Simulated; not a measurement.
## Ca3SnO (Pm-3m): phonons and vibrational spectra

How does Ca3SnO (Pm-3m) vibrate, and is this structure a minimum?

Calculated with an electronic-structure code; DFT PBEsol, scalar-relativistic, plane waves, PAW; PAW set soft_1.

**1. Set-up**

Symmetry: Pm-3m, No. 221, cubic system. Conventional cell: a = 4.834 Å, b = 4.834 Å, c = 4.834 Å, α = 90.00°, β = 90.00°, γ = 90.00°. Nearest to Ca lie 2 O at 2.42 Å. Nearest to Sn lie 12 Ca at 3.42 Å. Nearest to O lie 6 Ca at 2.42 Å. Farther neighbours and most contacts between anions are not listed.

**2. Relaxation**

The cell and atoms are relaxed, since residual forces and stress would shift the frequencies.

input.yaml

```yaml
crystal:
  lattice:
    - [4.834, 0.0, 0.0]
    - [0.0, 4.834, 0.0]
    - [0.0, 0.0, 4.834]
  atoms:
    - { symbol: Ca, position: [0.0, 0.5, 0.5] }
    - { symbol: Ca, position: [0.5, 0.0, 0.5] }
    - { symbol: Ca, position: [0.5, 0.5, 0.0] }
    - { symbol: Sn, position: [0.0, 0.0, 0.0] }
    - { symbol: O, position: [0.5, 0.5, 0.5] }
kpoints:
  mp_grid: { grid: [8, 8, 8] }
hamiltonian:
  xc: pbesol
  pseudopotentials: { kind: paw, paw: { folder: soft_1 }, xc_functional: pbe }
scf:
  occupations: { method: gaussian, width: 0.1 }
output:
  forces: true
  stress: true
  eigenvalues: true
  write_density: true
  write_potential: true
  elf: true
  volumetric_format: npy
relax:
  adjacent_minimum: "off"
  f_tol: 0.005
  max_steps: 80
  cell: { stress_tol: 0.05 }
```

Command:

```bash
$ dft run input.yaml --threads 4 --pin off --max-ram 10240MiB --backend cpu --events-out ev --progress --plain --runs-dir out
```

Numbers of over 12 decimals in the logs are rounded to 6 here.

Log:

```text
Engine: dft, aarch64-unknown-linux-gnu
Pseudopotentials: kind: paw
Pseudopotential: Ca, paw, valence charge 10, recommended cutoff 420 eV (normal), soft_1/Ca.paw
Pseudopotential: Sn, paw, valence charge 14, recommended cutoff 420 eV (normal), soft_1/Sn.paw
Pseudopotential: O, paw, valence charge 6, recommended cutoff 420 eV (normal), soft_1/O.paw
Functional definition: PBEsol
  exchange = pbesol_x
  correlation = pbesol_c
Crystal: 5 atoms, lattice volume = 112.959 Å³
Basis set: ecut = 420 eV, 2205 PW (Γ), exchange–correlation on 72×72×72 points (8 copies of the dense FFT grid, shifted against one another)
Bands: 30, of which v1, the nominal top of the filled ones, is band 25 counted from 1 (24 counted from 0)
Symmetry: 48 space group operations
Space group: Pm-3m (ITA 221), of the structure as read, at distance tolerance 4.8e-5 Å
k-points: 35 of 512
Non-local potential: Ca, projectors of the file, l = 0: 3, l = 1: 2, l = 2: 2
Non-local potential: Sn, projectors of the file, l = 0: 2, l = 1: 2, l = 2: 2, l = 3: 1
Non-local potential: O, projectors of the file, l = 0: 2, l = 1: 2, l = 2: 1
PAW form: soft (Blöchl's): semilocal exchange-correlation on the pseudo side does not see the compensation charge
PAW frozen core: Ca, regenerated for the run's functional, and the local potential with it (the file was generated under x = pbe(κ = 0.804, μ = 0.219515), c = pbe(β = 0.066725))
PAW frozen core: Sn, regenerated for the run's functional, and the local potential with it (the file was generated under x = pbe(κ = 0.804, μ = 0.219515), c = pbe(β = 0.066725))
PAW frozen core: O, regenerated for the run's functional, and the local potential with it (the file was generated under x = pbe(κ = 0.804, μ = 0.219515), c = pbe(β = 0.066725))
PAW one-centre angular grid: Ca, 110 points (default); XC on 64 Gauss nodes
PAW one-centre angular grid: Sn, 590 points (default); XC on 64 Gauss nodes
PAW one-centre angular grid: O, 110 points (default); XC on 64 Gauss nodes
Initial density: superposition of atomic densities (chi_scale 0.1, normalization cell, long waves kept (reshape's long-wave potential 0.00 eV rms))
Initial wavefunctions: pseudopotential atomic-orbital guess
Functional: x = pbesol(κ = 0.804, μ = 0.123457), c = pbesol(β = 0.046)
SCF iter   1: F=—  HF=-11901.078486 eV  |F-HF|=—  |Δ(HF+E_count)|=         —  Δρ=1.21e-1  dr2=1.82e1  ethr=3.10e-3  ⟨swp⟩=9.3  Hψ=5434  notcnv=0
preconditioner: auto → Resta (q_TF=auto, 2.382 Å⁻¹)  ε∞=10.7  [insulator: Δε(μ)=0.212 eV  Ē_g=4.188 eV  σ=0.100 eV  W_gap=0.55  n_scr=26 (ndim 8)  ℏωp=13.1 eV  f_vac=0.000  D(μ)=0.43/eV (n_scr^D=0)  ε∞_Penn≈10.7]
SCF iter   2: F=—  HF=-11898.243803 eV  |F-HF|=—  |Δ(HF+E_count)|=    2.83e0  Δρ=5.73e-2  dr2=2.65e0  ethr=3.10e-3  ⟨swp⟩=4.0  Hψ=2662  notcnv=0  defer=31
SCF iter   3: F=—  HF=-11897.802747 eV  |F-HF|=—  |Δ(HF+E_count)|=   4.41e-1  Δρ=1.56e-2  dr2=2.49e-1  ethr=3.10e-3  ⟨swp⟩=2.4  Hψ=1775  notcnv=0  defer=31
SCF iter   4: F=—  HF=-11897.816403 eV  |F-HF|=—  |Δ(HF+E_count)|=   1.37e-2  Δρ=5.30e-3  dr2=5.26e-2  ethr=4.99e-4  ⟨swp⟩=2.0  Hψ=1754  notcnv=0  defer=31
SCF iter   5: F=—  HF=-11897.808289 eV  |F-HF|=—  |Δ(HF+E_count)|=   8.11e-3  Δρ=8.98e-4  dr2=3.22e-3  ethr=1.05e-4  ⟨swp⟩=2.0  Hψ=1129  notcnv=0  defer=31
SCF iter   6: F=—  HF=-11897.807589 eV  |F-HF|=—  |Δ(HF+E_count)|=   7.00e-4  Δρ=2.71e-4  dr2=1.71e-4  ethr=6.44e-6  ⟨swp⟩=2.0  Hψ=1353  notcnv=0  defer=31
SCF iter   7: F=—  HF=-11897.807566 eV  |F-HF|=—  |Δ(HF+E_count)|=   2.29e-5  Δρ=1.34e-4  dr2=4.40e-5  ethr=3.42e-7  ⟨swp⟩=2.3  Hψ=2005  notcnv=0  defer=31
SCF iter   8: F=—  HF=-11897.807635 eV  |F-HF|=—  |Δ(HF+E_count)|=   6.91e-5  Δρ=2.71e-5  dr2=1.36e-6  ethr=8.79e-8  ⟨swp⟩=2.0  Hψ=1175  notcnv=0  defer=31
SCF iter   9: F=—  HF=-11897.807635 eV  |F-HF|=—  |Δ(HF+E_count)|=   2.97e-7  Δρ=1.06e-5  dr2=2.39e-7  ethr=2.71e-9  ⟨swp⟩=2.0  Hψ=1473  notcnv=0  defer=31
SCF iter  10: F=-11897.807635 eV  HF=-11897.807635 eV  |F-HF|=2.07e-10  |Δ(HF+E_count)|=   5.98e-8  Δρ=1.41e-6  dr2=1.41e-9  ethr=2.00e-10  ⟨swp⟩=15.6  Hψ=7836  notcnv=0
SCF 1 converged in 10 iterations: F = -11897.807635 eV  dr2 = 1.41e-9
  greatest PAW one-centre occupation: 0.995 electrons in one spin orbital (limit 2), on the Ca atom at site 2 (counted from 0), in its partial waves of l = 0
relax step   1: F+E_penalty+E_count = -11897.80763504 eV  Δ(F+E_penalty+E_count) = +0.000e0 eV  max|allowed force component| = 3.098e-29 eV/Å  Δτ_max = 0.0000 Å  P = -2.066 GPa  Ω = 112.959 Å³  (10 SCF iters, dr2 threshold 1.00e-7 eV, accepted)
Crystal: 5 atoms, lattice volume = 107.447 Å³
Basis set: ecut = 420 eV, 2103 PW (Γ), exchange–correlation on 72×72×72 points (8 copies of the dense FFT grid, shifted against one another)
Initial density: handed on by an earlier stage of this run
Initial wavefunctions: those handed on with the density
iter 1 solved again at ethr=1.20e-5 eV; its pass at ethr=3.10e-3 eV (dr2=6.02e-3 eV) is discarded
SCF iter   1: F=—  HF=-11897.835723 eV  |F-HF|=—  |Δ(HF+E_count)|=         —  Δρ=1.93e-3  dr2=7.36e-3  ethr=1.20e-5  ⟨swp⟩=1.9  Hψ=5848  notcnv=0
preconditioner: auto → Resta (q_TF=auto, 2.402 Å⁻¹)  ε∞=2.8  [insulator: Δε(μ)=0.120 eV  Ē_g=17.533 eV  σ=0.100 eV  W_gap=0.60  n_scr=26 (ndim 8)  ℏωp=23.8 eV  f_vac=0.000  D(μ)=0.16/eV (n_scr^D=0)  ε∞_Penn≈2.8]
SCF iter   2: F=—  HF=-11897.833755 eV  |F-HF|=—  |Δ(HF+E_count)|=   1.97e-3  Δρ=1.24e-3  dr2=1.02e-3  ethr=1.20e-5  ⟨swp⟩=2.0  Hψ=1463  notcnv=0
SCF iter   3: F=—  HF=-11897.833706 eV  |F-HF|=—  |Δ(HF+E_count)|=   4.93e-5  Δρ=5.04e-4  dr2=2.91e-4  ethr=2.03e-6  ⟨swp⟩=2.0  Hψ=1327  notcnv=0
SCF iter   4: F=—  HF=-11897.833733 eV  |F-HF|=—  |Δ(HF+E_count)|=   2.70e-5  Δρ=2.36e-4  dr2=4.35e-5  ethr=5.81e-7  ⟨swp⟩=2.0  Hψ=1260  notcnv=0
SCF iter   5: F=—  HF=-11897.833742 eV  |F-HF|=—  |Δ(HF+E_count)|=   9.21e-6  Δρ=3.93e-5  dr2=2.02e-6  ethr=8.69e-8  ⟨swp⟩=2.0  Hψ=1227  notcnv=0
SCF iter   6: F=-11897.833743 eV  HF=-11897.833743 eV  |F-HF|=1.49e-8  |Δ(HF+E_count)|=   5.02e-7  Δρ=6.57e-6  dr2=3.17e-8  ethr=1.00e-9  ⟨swp⟩=11.3  Hψ=7773  notcnv=0
SCF 2 converged in 6 iterations: F = -11897.833743 eV  dr2 = 3.17e-8
  greatest PAW one-centre occupation: 0.995 electrons in one spin orbital (limit 2), on the Ca atom at site 0 (counted from 0), in its partial waves of l = 0
relax step   2: F+E_penalty+E_count = -11897.83374295 eV  Δ(F+E_penalty+E_count) = -2.611e-2 eV  max|allowed force component| = 2.101e-29 eV/Å  Δτ_max = 0.0000 Å  P = +0.809 GPa  Ω = 107.447 Å³  energy of the carried Pulay correction = +2.351e-3 eV  (6 SCF iters, dr2 threshold 5.00e-7 eV, accepted)
Crystal: 5 atoms, lattice volume = 108.943 Å³
iter 1 solved again at ethr=5.88e-7 eV; its pass at ethr=3.10e-3 eV (dr2=2.94e-4 eV) is discarded
SCF iter   1: F=—  HF=-11897.836719 eV  |F-HF|=—  |Δ(HF+E_count)|=         —  Δρ=5.26e-4  dr2=5.70e-4  ethr=5.88e-7  ⟨swp⟩=3.0  Hψ=5870  notcnv=0
eigensolver tolerance schedule calibrated: the retry pair's looser diagonalisation under-reported the residual by θ = 0.48 (0.13/decade); ethr = c·dr2/N_el runs at the constant in force after the calibration composes with the one it found (an armed cap, an earlier calibration), c = 5.9e-2
preconditioner: auto → Resta (q_TF=auto, 2.396 Å⁻¹)  ε∞=2.8  [insulator: Δε(μ)=0.118 eV  Ē_g=17.571 eV  σ=0.100 eV  W_gap=0.60  n_scr=26 (ndim 8)  ℏωp=23.6 eV  f_vac=0.000  D(μ)=0.15/eV (n_scr^D=0)  ε∞_Penn≈2.8]
SCF iter   2: F=—  HF=-11897.836564 eV  |F-HF|=—  |Δ(HF+E_count)|=   1.55e-4  Δρ=3.28e-4  dr2=7.45e-5  ethr=5.88e-7  ⟨swp⟩=2.0  Hψ=1505  notcnv=0
SCF iter   3: F=—  HF=-11897.836606 eV  |F-HF|=—  |Δ(HF+E_count)|=   4.25e-5  Δρ=1.41e-4  dr2=2.36e-5  ethr=8.81e-8  ⟨swp⟩=2.0  Hψ=1514  notcnv=0
SCF iter   4: F=—  HF=-11897.836605 eV  |F-HF|=—  |Δ(HF+E_count)|=   9.20e-7  Δρ=6.83e-5  dr2=3.65e-6  ethr=2.79e-8  ⟨swp⟩=2.0  Hψ=1283  notcnv=0
SCF iter   5: F=-11897.836606 eV  HF=-11897.836606 eV  |F-HF|=1.60e-8  |Δ(HF+E_count)|=   6.91e-7  Δρ=1.26e-5  dr2=1.98e-7  ethr=5.92e-10  ⟨swp⟩=7.4  Hψ=6840  notcnv=0
SCF 3 converged in 5 iterations: F = -11897.836606 eV  dr2 = 1.98e-7
relax step   3: F+E_penalty+E_count = -11897.83660609 eV  Δ(F+E_penalty+E_count) = -2.863e-3 eV  max|allowed force component| = 2.093e-29 eV/Å  Δτ_max = 0.0000 Å  P = -0.047 GPa  Ω = 108.943 Å³  energy of the carried Pulay correction = +1.701e-3 eV  (5 SCF iters, dr2 threshold 5.00e-7 eV, accepted)
[...]
relax step   4: F+E_penalty+E_count = -11897.83525874 eV  Δ(F+E_penalty+E_count) = +1.347e-3 eV  max|allowed force component| = 2.710e-29 eV/Å  Δτ_max = 0.0000 Å  P = -0.073 GPa  Ω = 108.943 Å³  stress off target by 7.27e-2 GPa  SCF on the basis re-selected at this cell (its energy is not comparable with the rows above)  (6 SCF iters)
[...]
relax step   5: F+E_penalty+E_count = -11897.83534298 eV  Δ(F+E_penalty+E_count) = -8.424e-5 eV  max|allowed force component| = 1.363e-29 eV/Å  Δτ_max = 0.0000 Å  P = -0.002 GPa  Ω = 108.814 Å³  energy of the carried Pulay correction = +5.434e-5 eV  (5 SCF iters, dr2 threshold 1.32e-8 eV, accepted)
iter 1 solved again at ethr=4.92e-7 eV; its pass at ethr=3.10e-3 eV (dr2=2.46e-4 eV) is discarded
SCF iter   1: F=—  HF=-11897.835448 eV  |F-HF|=—  |Δ(HF+E_count)|=         —  Δρ=9.04e-6  dr2=3.37e-8  ethr=4.92e-7  ⟨swp⟩=3.1  Hψ=7926  notcnv=0
eigensolver tolerance schedule: the retry pair's looser diagonalisation over-reported the residual by 7296.23 of it (diagonalisation noise at an unbounded share of the residual, at the tolerance the schedule requests for it); recorded, not acted on — ethr = c·dr2/N_el stays at c = 1.0e-1
SCF iter   2: F=—  HF=-11897.835303 eV  |F-HF|=—  |Δ(HF+E_count)|=   1.45e-4  Δρ=9.88e-6  dr2=6.88e-8  ethr=6.74e-11  ⟨swp⟩=3.1  Hψ=2703  notcnv=0
SCF iter   3: F=—  HF=-11897.835303 eV  |F-HF|=—  |Δ(HF+E_count)|=   9.59e-9  Δρ=4.68e-6  dr2=1.09e-8  ethr=6.74e-11  ⟨swp⟩=2.0  Hψ=1243  notcnv=0
SCF iter   4: F=—  HF=-11897.835303 eV  |F-HF|=—  |Δ(HF+E_count)|=   1.95e-9  Δρ=2.13e-6  dr2=1.88e-9  ethr=2.18e-11  ⟨swp⟩=2.0  Hψ=1225  notcnv=0
SCF iter   5: F=—  HF=-11897.835303 eV  |F-HF|=—  |Δ(HF+E_count)|=   1.24e-9  Δρ=7.37e-7  dr2=2.60e-10  ethr=3.77e-12  ⟨swp⟩=2.0  Hψ=1225  notcnv=0
SCF iter   6: F=—  HF=-11897.835303 eV  |F-HF|=—  |Δ(HF+E_count)|=  1.04e-10  Δρ=4.28e-7  dr2=8.74e-11  ethr=1.00e-12  ⟨swp⟩=1.0  Hψ=1050  notcnv=0
SCF iter   7: F=-11897.835303 eV  HF=-11897.835303 eV  |F-HF|=1.82e-12  |Δ(HF+E_count)|=  3.82e-11  Δρ=2.13e-7  dr2=2.17e-11  ethr=1.00e-12  ⟨swp⟩=6.1  Hψ=4318  notcnv=0
SCF 6 converged in 7 iterations: F = -11897.835303 eV  dr2 = 2.17e-11
relax step   6: F+E_penalty+E_count = -11897.83530300 eV  Δ(F+E_penalty+E_count) = +3.998e-5 eV  max|allowed force component| = 6.495e-30 eV/Å  Δτ_max = 0.0000 Å  P = -0.002 GPa  Ω = 108.814 Å³  stress off target by 2.14e-3 GPa  SCF on the basis re-selected at this cell (its energy is not comparable with the rows above)  (7 SCF iters)
basis re-selected at this cell: Δ(F+E_penalty+E_count) = +3.998e-5 eV, ΔP = -0.001 GPa vs the last step (what re-selecting the basis moved, of the pressure what is left beyond the Pulay correction that the steps carried, after the strain that the cell walked since its last selection, with what the two solves' SCF thresholds leave and, on support functions, any second-order correction that the steps lacked; it is no m [...]
SCF converged after 7 iterations
Free energy (F): -11897.835303 eV
Harris-Foulkes:  -11897.835303 eV  (|F-HF|=1.82e-12)
Internal energy: -11897.834550 eV  (E = F + TS)
E sigma→0 (E₀):  -11897.834926 eV
Entropy (-TS):   -0.000753 eV (-0.151 meV/atom)
Fermi energy:    9.649627 eV
--- Per-component energies (eV) ---
  E_band       = -455.830201
  E_kinetic    = 1104.163085
  E_local      = -3434.040987  (includes V_loc(G=0)·N_el)
  E_nonlocal   = 472.568263
  E_hartree    = 1317.876693
  E_xc         = -578.298614
  E_vxc        = -649.414673  (∫ρ·V_xc dr)
  E_paw        = -6984.118346  (= ΣΔE_a)
  E_vpaw       = -584.860357  (= ΣTr[D̂ρ^β])
  E_aug_tail   = 0.001043  (compensation charges beyond the density's cutoff)
  E_ewald      = -3796.662198
  E_core_change = 0.676511  (= ΣΔE_core)
  E_smearing   = -0.000753  (= −TS)
  E_closure    = 0.000000  (closes the sum)
  Σ components = -11897.835303   (vs F -11897.835303, Δ=0.00e0)
--- Forces (eV/Å), atoms counted from 1 ---
  atom   1  Ca     0.00000000     0.00000000     0.00000000
  atom   2  Ca     0.00000000     0.00000000     0.00000000
  atom   3  Ca    -0.00000000    -0.00000000     0.00000000
  atom   4  Sn     0.00000000    -0.00000000     0.00000000
  atom   5  O      0.00000000     0.00000000     0.00000000
  max |Σ_I F_I| component: 9.73e-30 eV/Å
--- Stress (GPa, compression-positive) ---
       -0.002137      -0.000000      -0.000000
       -0.000000      -0.002137      -0.000000
       -0.000000      -0.000000      -0.002137
  P = ⅓ Tr σ = -0.0021 GPa (-0.021 kbar)
--- Band table (eV; the first three rows and the last of 35) ---
  k-point 0: bands = [... 21 lower, 5.5094, 9.5864, 9.5864, 9.7733, 9.7733, 9.7733, 10.3856, 10.3856, ... 1 higher]
  k-point 1: bands = [... 21 lower, 5.4922, 8.6273, 9.4663, 9.4663, 9.7047, 10.3522, 10.4378, 10.8056, ... 1 higher]
  k-point 2: bands = [... 21 lower, 5.4515, 7.5423, 9.0987, 9.0987, 10.0343, 10.5807, 10.8698, 11.5012, ... 1 higher]
  k-point 34: bands = [... 21 lower, 4.2419, 8.0531, 8.0531, 8.0531, 10.6746, 10.6746, 10.6746, 12.3699, ... 1 higher]
--- Relaxed structure (4 steps of the walk, 4 accepted, 2 SCFs on fresh bases) ---
  F+E_penalty+E_count = -11897.83530300 eV   max|allowed force component| = 6.495e-30 eV/Å   (the final SCF, on the basis selected at the relaxed cell)
  cell:  # Å, volume = 108.8142 Å³
    - [4.774141, 0, 0]
    - [0, 4.774141, 0]
    - [0, 0, 4.774141]
  atoms:
    - { symbol: Ca, position: [0, 0.5, 0.5] }
    - { symbol: Ca, position: [0.5, 0, 0.5] }
    - { symbol: Ca, position: [0.5, 0.5, 0] }
    - { symbol: Sn, position: [0, 0, 0] }
    - { symbol: O, position: [0.5, 0.5, 0.5] }
```

The job ended after 13 s (4 threads of Arm Neoverse V1, shared host; peak memory 0.48 GiB).

Step by step:

```csv
step,energy less that of the first step (eV),largest force component (eV/Å),pressure (GPa),volume (Å³)
1,0.0000,0.0000,-2.07,112.96
2,-0.0261,0.0000,0.81,107.45
3,-0.0290,0.0000,-0.05,108.94
4*,-0.0276,0.0000,-0.07,108.94
5,-0.0277,0.0000,0.00,108.81
6*,-0.0277,0.0000,0.00,108.81
```

Relaxation steps marked * repeat the geometry before them on a plane-wave basis chosen anew for their cell, so energy and pressure can jump there.

Forces are held to the 48 operations that the run works with; a distortion that breaks them can't arise in this run.

```csv
"conventional cell, symmetrised",before,after,change
a (Å),4.834,4.774,-1.2 %
b (Å),4.834,4.774,-1.2 %
c (Å),4.834,4.774,-1.2 %
volume (Å³/atom),22.59,21.76,-3.7 %
```

The relaxed structure:

```cif
data_structure
_symmetry_space_group_name_H-M 'P 1'
_symmetry_Int_Tables_number 1
_cell_length_a 4.7741
_cell_length_b 4.7741
_cell_length_c 4.7741
_cell_angle_alpha 90.000
_cell_angle_beta 90.000
_cell_angle_gamma 90.000
_cell_volume 108.81
loop_
_atom_site_label
_atom_site_type_symbol
_atom_site_fract_x
_atom_site_fract_y
_atom_site_fract_z
_atom_site_occupancy
Ca1 Ca 0.00000 0.50000 0.50000 1
Ca2 Ca 0.50000 0.00000 0.50000 1
Ca3 Ca 0.50000 0.50000 0.00000 1
Sn4 Sn 0.00000 0.00000 0.00000 1
O5 O 0.50000 0.50000 0.50000 1
```

Numbers from this step:

```yaml
pressure: -0.002137 GPa
volume_per_atom: 21.76 Å³
gap_on_the_k_mesh: 0 eV
```

Valence density in the ac plane at fractional y = 0.500, with atoms of Ca and O within 0.2 Å of it. It is the smooth field of the valence electrons, not physical close to the nuclei.

Ten even steps from '_' (0.1 e/Å³) to '@' (7.5 e/Å³), each cell a mean:
```
__________::**##==..________
____________::::..__________
____________________________
____________________________
--..________..::..______..::
##==..____..++##==..____::**
%%++::____::##@@++..____--##
++--..____..--==::______..==
..________________________..
____________________________
____________....____________
__________..==++--..________
__________--##%%++..________
```
Columns run along a (4.8 Å), rows up along c (4.8 Å). Atoms in or near the plane, at fractional coordinates: Ca at (0.00, 0.50), Ca at (0.50, 0.00), O at (0.50, 0.50).

ELF in the ac plane at fractional y = 0.500, with atoms of Ca and O within 0.2 Å of it. It is the smooth field of the valence electrons, not physical close to the nuclei.

Ten even steps from '_' (0.03) to '@' (0.84), each cell a mean:
```
--::..__==@@@@@@@@%%..__..--
....____..**%%@@%%==____....
____________::::..__________
==::____..--======::____..--
@@%%==__==%%@@@@@@##....**@@
@@@@##..++@@%%**@@%%::--@@@@
@@@@%%..++@@##==%%%%::==@@@@
@@@@**__==@@@@@@@@%%::::%%@@
##++..__::**####**++..__--**
..________........__________
__________--****++..________
::::..__--%%@@@@@@**..__..::
--::..__++@@@@@@@@%%::__::--
```
Columns run along a (4.8 Å), rows up along c (4.8 Å). Atoms in or near the plane, at fractional coordinates: Ca at (0.00, 0.50), Ca at (0.50, 0.00), O at (0.50, 0.50).

Electrostatic potential energy in the ac plane at fractional y = 0.500, with atoms of Ca and O within 0.2 Å of it. With pseudopotentials it is smooth inside the atoms' cores, unlike the true potential.

Ten even steps from '_' (-62 eV) to '@' (12 eV), each cell a mean:
```
@@@@@@@@%%++..__::**%%@@@@@@
@@@@@@@@%%##++==**%%@@@@@@@@
@@@@@@@@@@%%%%%%%%@@@@@@@@@@
%%%%@@@@@@@@@@@@@@@@@@@@%%%%
==**%%@@@@@@####%%@@@@%%##++
__::**%%@@##==--++%%@@%%==..
__..**%%@@**--::==%%@@##==__
::==##@@@@%%**++##@@@@%%**--
**##%%@@@@@@@@@@@@@@@@@@%%##
@@@@@@@@@@@@@@@@@@@@@@@@@@@@
@@@@@@@@@@%%##**##%%@@@@@@@@
@@@@@@@@%%**--::==##%%@@@@@@
@@@@@@@@##==____..++%%@@@@@@
```
Columns run along a (4.8 Å; values clipped at the 3rd and 97th percentile), rows up along c (4.8 Å). Atoms in or near the plane, at fractional coordinates: Ca at (0.00, 0.50), Ca at (0.50, 0.00), O at (0.50, 0.50).

In this step the volume went from 22.59 to 21.76 Å³/atom.

(Continued in part 2 of 3.)

[Logs are printed without paths, hosts, clocks, repeated set-up lines and the standing remarks that a program may print on its own settings, such as how far it seeks lower states.]

[Hosts, paths, dates, database ids (printed as entryN), source tags and the programs' standing remarks are cut or masked in the printed files.]
